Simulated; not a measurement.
# RbGdS2: which magnetic order is lowest, part 2 of 2

Wanted: the moments of RbGdS2 and the energy of each order that was tried.

Plane-wave spin-polarised DFT; first run at PBEsol with U = 6 eV on Gd f; each input names its own settings.

So far. Step 2 (Start 1: ferro +): The run ends ferromagnetic, with moments up to 6.99 μB.

In doubt: couplings from runs with rigid moments are approximate, which bears on exchange couplings and what follows from them.

### 2. Start 1: ferro + (continued)

Level of this step: PBEsol with U = 6 eV on Gd f; plane-wave spin-polarised DFT, collinear, default PAW files, self-consistent single point.

ELF in the ac plane of the conventional cell at fractional y = 0.000, with atoms of Rb and Gd and S within 0.2 Å of it. It is the smooth field of the valence electrons, not physical close to the nuclei.

Ten even steps from '_' (0.01) to '@' (0.84), each cell a mean:
```
##%%@@##--..______..++%%@@%%
::::....--++**##**==::....::
____..--++########**==::____
::::........::::::........::
%%%%%%++--........::==##%%%%
--**@@@@%%==..__::**@@@@%%==
@@@@%%**==..______::++##@@@@
::::..__..--++++==::..__..::
________..::------::________
____..::--========----..____
::....::++##%%%%%%**==::..::
##%%%%==..::----::..::**%%##
##%%**==::--====--::::++##%%
......--++##%%%%%%##==::....
______..::--------::::..____
________..--==++==::..______
==--::....::====--::....::==
@@@@@@##++::____..--**%%@@@@
--**@@@@##==..__::**@@@@%%==
%%%%**==::..........--++##%%
..........::::::::::........
____..--**##%%%%%%##==::____
==--::..::--++**==--..::--==
++%%@@%%==..______::**@@@@**
```
Columns run along a (4.1 Å), rows up along c (22.9 Å), edges of the conventional cell, whose origin can differ from the input's. Atoms in or near the plane, at fractional coordinates: Rb at (0.00, 0.00), Gd at (0.00, 0.50), S at (0.00, 0.23), S at (0.00, 0.77).

### 3. Run 2 (antiferro q=(0,0,1/2) +−)

Wavevectors q are in fractions of the reciprocal vectors of the first cell as typed.

Now an order with opposed moments, at the same cutoff and smearing.

This order needs a doubled cell of 8 atoms.

input.yaml

```yaml
crystal:
  lattice:
    - [2.055, 1.1864548032, 7.6333333333]
    - [-2.055, 1.1864548032, 7.6333333333]
    - [0.0, -4.7458192128, 15.2666666666]
  atoms:
    - { symbol: Rb, position: [0.0, 0.0, 0.0] }
    - { symbol: Rb, position: [0.0, 0.0, 0.5] }
    - { symbol: Gd, position: [0.5, 0.5, 0.25], spin: 7.0 }
    - { symbol: Gd, position: [0.5, 0.5, 0.75], spin: -7.0 }
    - { symbol: S, position: [0.232, 0.232, 0.116] }
    - { symbol: S, position: [0.232, 0.232, 0.616] }
    - { symbol: S, position: [0.768, 0.768, 0.384] }
    - { symbol: S, position: [0.768, 0.768, 0.884] }
magnetization:
  spin_polarized: true
kpoints:
  mp_grid: { grid: [8, 8, 4] }
hamiltonian:
  xc: pbesol
  hubbard:
    sites: [{ species: Gd, l: f, u_eff: 6.0 }]
    projectors: ortho-atomic
scf:
  occupations: { method: fermi_dirac, width: 0.05 }
  lower_state_search: "off"
checkpoint:
  write: ground.run
  compress: false
  write_wavefunctions: false
  write_every: 100000
```

Run with:

```
> dft run input.yaml --threads 4 --pin off --max-ram 8192MiB --backend cpu --events-out ev --progress --plain --runs-dir out
```

Numbers of over 12 decimals in the logs are rounded to 6 here.

Output:

```text
[...]
Crystal: 8 atoms, lattice volume = 223.336 Å³
Basis set: ecut = 420 eV, 4387 PW (Γ), FFT grids on a1−a2, a2, −a1−a2+a3
Bands: 56, of which v1, the nominal top of the filled ones, is band 39 counted from 1 (38 counted from 0)
Symmetry: 4 space group operations
[...]
k-points: 78 of 256
[...]
Starting moments: Σ|m| = 14 μB on 2 of 8 sites
Starting magnetic order: antiferromagnet; a translation exchanges its spin sublattices: spin-degenerate at every k-point
[...]
SCF iter  14: F=-28444.075341 eV  HF=-28444.075341 eV  |F-HF|=4.74e-9  |Δ(HF+E_count)|=   7.51e-8  Δρ=2.96e-6 (↑2.96e-6 ↓2.96e-6)  dr2=4.67e-8  dr2_m=1.22e-8  M=0.000 μB ∫|m|=14.322 μB  ethr=1.28e-10  ⟨swp⟩=1.1  Hψ=11295  notcnv=0
SCF 1 converged in 14 iterations: F = -28444.075341 eV  dr2 = 4.67e-8
[...]
SCF converged after 14 iterations
Magnetization: 0.0000 μB (39.0000 up, 39.0000 down)
Absolute magnetization: 14.3224 μB (∫|ρ↑−ρ↓|, with the PAW one-centre terms)
[...]
Per-site moments (μB) at R_I (Å): [(1.5410744709964626e-16, 1.369076), (-1.534459941911234e-16, 1.369076), (6.989974, 1.157143), (-6.989974, 1.157143), (-0.013404, 1.157143), (0.013404, 1.157143), (-0.013404, 1.157143), (0.013404, 1.157143)]
Free energy (F): -28444.075341 eV
[...]
Internal energy: -28444.075341 eV  (E = F + TS)
E sigma→0 (E₀):  -28444.075341 eV
Fermi energy:    7.372048 eV
[...]
Occupation matrices written to <dir>
```

The job ended after 26 s (4 threads of Arm Neoverse V1, shared host; peak memory 1.7 GiB; 1.7 min of CPU time).

Site moment by atom:

```csv
atom,site moment (μB)
Rb1,0.00
Rb2,0.00
Gd3,6.99
Gd4,-6.99
S5,-0.01
S6,0.01
S7,-0.01
S8,0.01
```

The run ends antiferromagnetic, with moments up to 6.99 μB, 0.197 meV an atom below the first run in free energy.

### 4. Ranking

Lowest of the starts tried; no proof of the ground state. Ranking, by row:

```csv
typed order,final state,order kept,energy over the lowest (meV an atom),energy (meV a magnetic atom),largest moment (μB),net moment (μB a cell),atoms
"antiferro q=(0,0,1/2) +-",antiferromagnetic,yes,0,0,6.99,0,8
ferro +,ferromagnetic,yes,0.197,0.786,6.988,7,4
```

### 5. Summary of results

| Property | Result |
| --- | --- |
| lowest state found | antiferromagnetic (typed antiferro q=(0,0,1/2) +−) |
| largest site moment in that state | 6.99 μB |
| net moment a cell in that state | 0 μB |
| next state | ferromagnetic, 0.786 meV a magnetic atom higher |

What this shows: Of the runs that finished, the antiferromagnetic state from the start «antiferro q=(0,0,1/2) +−» lies lowest, with moments up to 6.99 μB, 0.79 meV a magnetic atom below the next, a ferromagnetic state. The two lowest states lie so close that the mesh, the functional or spin–orbit coupling could swap them. The moments on Gd change by no more than 1 % between the orders, so they keep their size. A coupling run on the lowest state with moments reads a negative rotation (-0.28 meV a cell at q = (0.38, -0.38, 0.00) of its cell, a point of a coarse mesh), so another order, collinear or not, may lie lower; for orders in the ranking the self-consistent energies outweigh this reading.

**Limits.** Only the starts of this study were tried; further patterns, canted and longer-period orders are not in the ranking. The cell is a database entry; whether it is the phase that this substance takes at low temperature was not checked, so the results belong to this structure alone. The program's own search for lower states was off in the run that this rests on. The 4f shell is half filled, so it carries no orbital moment to first order.

[Logs and program files are shortened in this print: banners, set-up blocks, solver, clock and traceback lines can be left out without a mark of their own.]

[Logs are printed without paths, hosts, clocks, repeated set-up lines and the standing remarks that a program may print on its own settings, such as how far it seeks lower states.]

[Hosts, paths, dates, database ids (printed as entryN), source tags and the programs' standing remarks are cut or masked in the printed files.]

[Where a cell is said to come from a database of computed structures, the database is the Materials Project.]
